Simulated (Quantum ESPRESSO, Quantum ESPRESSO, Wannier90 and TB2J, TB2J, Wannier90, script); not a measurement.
# MnRh: do exchange couplings predict the energies of magnetic orders?

How well do couplings taken about one state of MnRh predict the energy of another order?

Program: Quantum ESPRESSO, Wannier90 and TB2J. Level of theory: PBE, plane waves, collinear spins. Results are calculated unless marked as measured.

Most raw output is cut from this account.

**1. Set-up**

It takes space group Pm-3m (No. 221, cubic). The conventional cell has a = 3.044 Å, b = 3.044 Å, c = 3.044 Å, α = 90.00°, β = 90.00°, γ = 90.00°. Nearest to Mn lie 8 Rh at 2.64 Å. Nearest to Rh lie 8 Mn at 2.64 Å. Farther neighbours are not listed.

The cell is taken from the Crystallography Open Database. 

**2. Collinear state**

Isotropic couplings come from the two spin channels of a collinear state, so this run has no spin–orbit coupling. It also sets the energy scale for the windows.

Starting order: parallel moments.

Input file scf.in:

```
&control
  calculation = 'scf', prefix = 'w', outdir = './tmp', pseudo_dir = './pseudo'
/
&system
  ibrav = 0, nat = 2, ntyp = 2
  ecutwfc = 82
  occupations = 'smearing', smearing = 'fd', degauss = 0.003675
  nbnd = 29
  nspin = 2
  starting_magnetization(1) = 0.350
/
&electrons
  conv_thr = 1e-09, mixing_beta = 0.4, mixing_mode = 'plain', electron_maxstep = 100
/
CELL_PARAMETERS angstrom
 3.04400000 0.00000000 0.00000000
 0.00000000 3.04400000 0.00000000
 0.00000000 0.00000000 3.04400000
ATOMIC_SPECIES
 Mn 1.0 Mn.upf
 Rh 1.0 Rh.upf
ATOMIC_POSITIONS crystal
 Mn 0.00000000 0.00000000 0.00000000
 Rh 0.50000000 0.50000000 0.50000000
K_POINTS automatic
 7 7 7 0 0 0
```

Run with:

```console
> OMP_NUM_THREADS=1 mpirun -n 4 pw.x -nk 4 -in scf.in > scf.out
```

Run time: 9.8 s. Hardware: 4 MPI ranks of Arm Neoverse V2, shared host.

Numbers from this step:

```yaml
fermi_energy: 18.38 eV
magnetization: 4.08 μB
absolute_magnetization: 4.15 μB
```

Spin moment in the sphere by atom:

```
atom  spin moment in the sphere (μB)
 Mn1                            3.52
 Rh2                            0.46
```

The run ends ferromagnetic, in the typed pattern.

**3. Non-self-consistent run**

This interface needs every point of a uniform mesh, without symmetry, and many empty states for the outer window.

Input file nscf.in:

```
&control
  calculation = 'nscf', prefix = 'w', outdir = './tmp', pseudo_dir = './pseudo', verbosity = 'low'
/
&system
  ibrav = 0, nat = 2, ntyp = 2
  ecutwfc = 82
  occupations = 'smearing', smearing = 'fd', degauss = 0.003675
  nbnd = 46
  nspin = 2
  starting_magnetization(1) = 0.350
  nosym = .true., noinv = .true.
/
&electrons
  conv_thr = 1e-09, mixing_beta = 0.4, mixing_mode = 'plain', electron_maxstep = 100, diago_full_acc = .true.
/
CELL_PARAMETERS angstrom
 3.04400000 0.00000000 0.00000000
 0.00000000 3.04400000 0.00000000
 0.00000000 0.00000000 3.04400000
ATOMIC_SPECIES
 Mn 1.0 Mn.upf
 Rh 1.0 Rh.upf
ATOMIC_POSITIONS crystal
 Mn 0.00000000 0.00000000 0.00000000
 Rh 0.50000000 0.50000000 0.50000000
K_POINTS crystal
125
 0.0000000000 0.0000000000 0.0000000000 0.00800000
 0.0000000000 0.0000000000 0.2000000000 0.00800000
 0.0000000000 0.0000000000 0.4000000000 0.00800000
 ... (the rest of the uniform mesh)
```

Run with:

```console
> OMP_NUM_THREADS=1 mpirun -n 4 pw.x -nk 4 -in nscf.in > nscf.out
```

The job ended after 60 s (4 MPI ranks).

**4. The interface to Wannier90, spin up**

Overlaps and projections are written for Wannier90; the same call with spin_component = 'down' serves the other channel.

Input file pw2wan.in:

```
&inputpp
  outdir = './tmp', prefix = 'w', seedname = 'w_up'
  write_mmn = .true., write_amn = .true., spin_component = 'up'
/
```

Run with:

```console
> OMP_NUM_THREADS=1 mpirun -n 4 pw2wannier90.x -in pw2wan.in > pw2wannier90_up.out
```

Run time: 15 s. Hardware: 4 MPI ranks.

**5. Wannier90, spin up**

The subspace is chosen for smoothness across the zone with the frozen states kept; with no localisation steps the functions are the projections of the trial orbitals on that subspace.

Input file w_up.win:

```
num_wann = 18
num_bands = 38
exclude_bands = 1-8
dis_win_max = 64.93
dis_froz_max = 21.38
dis_num_iter = 200
dis_conv_tol = 1e-7
dis_mix_ratio = 0.8
num_iter = 0
conv_tol = 1e-6
conv_window = 4
num_print_cycles = 50
guiding_centres = true
write_hr = true
write_xyz = true
begin projections
f=0.000000,0.000000,0.000000:s;p;d
f=0.500000,0.500000,0.500000:s;p;d
end projections
begin unit_cell_cart
ang
 3.04400000 0.00000000 0.00000000
 0.00000000 3.04400000 0.00000000
 0.00000000 0.00000000 3.04400000
end unit_cell_cart
begin atoms_frac
Mn 0.00000000 0.00000000 0.00000000
Rh 0.50000000 0.50000000 0.50000000
end atoms_frac
mp_grid = 5 5 5
begin kpoints
 0.0000000000 0.0000000000 0.0000000000
 0.0000000000 0.0000000000 0.2000000000
 0.0000000000 0.0000000000 0.4000000000
 ... (the rest of the uniform mesh)
end kpoints
```

Run with:

```console
> OMP_NUM_THREADS=1 mpirun -n 4 wannier90.x w_up > wannier90_up.out
```

Numbers from this step:

* gauge-invariant spread: 11.95 Å²
* diagonal spread: 0 Å²
* off-diagonal spread: 9.026 Å²
* total spread: 20.98 Å²

Interpolated by postw90 (geninterp) along a path through the zone, the model misses the run's bands near the Fermi energy by 11 meV r.m.s. (63 meV at most).

**6. Wannier90, spin down**

w_dn.win is the same file as w_up.win; the overlaps are those of the other spin channel.

Run with:

```console
> OMP_NUM_THREADS=1 mpirun -n 4 wannier90.x w_dn > wannier90_dn.out
```

This step gave:

```
gauge-invariant spread : 12.22 Å²
diagonal spread        : 0 Å²
off-diagonal spread    : 9.302 Å²
total spread           : 21.52 Å²
```

Interpolated by postw90 (geninterp) along a path through the zone, the model misses the run's bands near the Fermi energy by 11 meV r.m.s. (38 meV at most).

**7. Couplings by TB2J, mesh 7×7×7**

TB2J builds Green's functions from the two spin models and rotates the on-site exchange splitting of each magnetic atom.

Run with:

```console
> OMP_NUM_THREADS=1 wann2J.py --posfile POSCAR --efermi 18.3752 --kmesh 7 7 7 --elements Mn --prefix_up w_up --prefix_down w_dn --emin -8.9 --nz 60 --rcut 8 --np 1 --output_path TB2J_results > tb2j.out
```

The first shells (meV; mean, least and largest); the sums below use all pairs:

```
 pair  distance (Å)  pairs    mean   least  largest
Mn-Mn         3.044      6   -8.56   -8.56    -8.55
Mn-Mn         4.305     12   -2.10   -2.10    -2.10
Mn-Mn         5.272      8    7.51    7.51     7.53
Mn-Mn         6.088      6   -2.38   -2.38    -2.38
Mn-Mn         6.807     24  0.0447  0.0441   0.0456
```

**8. Order with parallel moments +**

Each order is converged on its own, with no rigid moments, to test what the couplings predict.

Input file order.in:

```
&control
  calculation = 'scf', prefix = 'w', outdir = './tmp', pseudo_dir = './pseudo'
/
&system
  ibrav = 0, nat = 2, ntyp = 2
  ecutwfc = 82
  occupations = 'smearing', smearing = 'fd', degauss = 0.003675
  nspin = 2
  starting_magnetization(1) = 0.350
/
&electrons
  conv_thr = 1e-07, mixing_beta = 0.25, mixing_mode = 'local-TF', electron_maxstep = 100
/
CELL_PARAMETERS angstrom
 3.04400000 0.00000000 0.00000000
 0.00000000 3.04400000 0.00000000
 0.00000000 0.00000000 3.04400000
ATOMIC_SPECIES
 Mn 1.0 Mn.upf
 Rh 1.0 Rh.upf
ATOMIC_POSITIONS crystal
 Mn 0.00000000 0.00000000 0.00000000
 Rh 0.50000000 0.50000000 0.50000000
K_POINTS automatic
 10 10 10 0 0 0
```

Run with:

```console
> OMP_NUM_THREADS=1 mpirun -n 4 pw.x -nk 4 -in order.in > order.out
```

The job ended after 16 s (4 MPI ranks).

The typed signs were kept, and the largest moment is 3.53 μB.

**9. Order antiferro q=(1/2,1/2,1/2) +−**

The next order is run with the same settings on a mesh of roughly like spacing.

Input file order.in:

```
&control
  calculation = 'scf', prefix = 'w', outdir = './tmp', pseudo_dir = './pseudo'
/
&system
  ibrav = 0, nat = 4, ntyp = 3
  ecutwfc = 82
  occupations = 'smearing', smearing = 'fd', degauss = 0.003675
  nspin = 2
  starting_magnetization(1) = 0.350
  starting_magnetization(2) = -0.350
/
&electrons
  conv_thr = 1e-07, mixing_beta = 0.25, mixing_mode = 'local-TF', electron_maxstep = 100
/
CELL_PARAMETERS angstrom
 6.08800000 0.00000000 0.00000000
 3.04400000 3.04400000 0.00000000
 3.04400000 0.00000000 3.04400000
ATOMIC_SPECIES
 Mn1 1.0 Mn.upf
 Mn2 1.0 Mn.upf
 Rh 1.0 Rh.upf
ATOMIC_POSITIONS crystal
 Mn1 0.00000000 0.00000000 0.00000000
 Mn2 0.50000000 0.00000000 0.00000000
 Rh 0.75000000 0.50000000 0.50000000
 Rh 0.25000000 0.50000000 0.50000000
K_POINTS automatic
 10 10 10 0 0 0
```

Run time: 92 s. Hardware: 4 MPI ranks.

The typed signs were kept, and the largest moment is 3.61 μB.

**10. Order antiferro q=(0,1/2,1/2) +−**

This run holds the same structure in another cell (a 6.088 → 3.044 Å, b 4.305 → 6.088 Å, α 60.0 → 45.0°, β 45.0 → 90.0°, γ 45.0 → 90.0°).

order.in, as its differences from that of step 9:

```diff
@@ -15,5 +15,5 @@
 CELL_PARAMETERS angstrom
- 6.08800000 0.00000000 0.00000000
- 3.04400000 3.04400000 0.00000000
- 3.04400000 0.00000000 3.04400000
+ 3.04400000 0.00000000 0.00000000
+ 0.00000000 6.08800000 0.00000000
+ 0.00000000 3.04400000 3.04400000
 ATOMIC_SPECIES
@@ -24,6 +24,6 @@
  Mn1 0.00000000 0.00000000 0.00000000
- Mn2 0.50000000 0.00000000 0.00000000
- Rh 0.75000000 0.50000000 0.50000000
- Rh 0.25000000 0.50000000 0.50000000
+ Mn2 0.00000000 0.50000000 0.00000000
+ Rh 0.50000000 0.00000000 0.50000000
+ Rh 0.50000000 0.50000000 0.50000000
 K_POINTS automatic
- 10 10 10 0 0 0
+ 10 7 14 0 0 0
```

The job ended after 3 min (4 MPI ranks).

The typed signs were kept, and the largest moment is 3.64 μB.

**11. Prediction against energy**

With E = −Σ J e·e over ordered pairs, the couplings give each order's energy by summing J times the product of the signs. Wavevectors q are fractions of the reciprocal vectors of the primitive cell. Both columns are counted from the first order, in meV a magnetic atom.

```
                       order  largest moment (μB)  self-consistent  from the couplings
                     ferro +                 3.53              0.0                 0.0
antiferro q=(1/2,1/2,1/2) +−                 3.61             81.4                19.7
  antiferro q=(0,1/2,1/2) +−                 3.64             15.5               -95.9
```

**12. Results**

```yaml
energy_of_antiferro_q_1_over_2_1_over_2_1_over_2_above_the_first_order: 81.4 meV self-consistent, 19.7 meV from the couplings
energy_of_antiferro_q_0_1_over_2_1_over_2_above_the_first_order: 15.5 meV self-consistent, -95.9 meV from the couplings
```

What this shows: For antiferro q=(1/2,1/2,1/2) +− the couplings predict 19.7 meV and the self-consistent runs give 81.4 meV, a ratio of 0.24. For antiferro q=(0,1/2,1/2) +− the couplings predict -95.9 meV and the self-consistent runs give 15.5 meV, the opposite sign. Of the orders run, ferro + lies lowest, which the couplings don't find. The couplings were taken on one mesh alone. The couplings reach to 7.5 Å, describe small rotations about one state, and rest on the on-site splitting alone; TB2J also has known faults with misplaced Wannier centres. Other orders than these were not tried.

[Logs and program files are shortened in this print: banners, set-up blocks, solver, clock and traceback lines can be left out without a mark of their own.]

[Logs are printed without paths, hosts, clocks, repeated set-up lines and the standing remarks that a program may print on its own settings, such as how far it seeks lower states.]

[Hosts, paths, dates, database ids (printed as entryN), source tags and the programs' standing remarks are cut or masked in the printed files.]

[Where a cell is said to come from a database of computed structures, the database is the Materials Project.]

[Lattice constants of own cells that a recipe calls measured were typed without a cited source.]

[This study's Quantum ESPRESSO runs used version 7.5.]
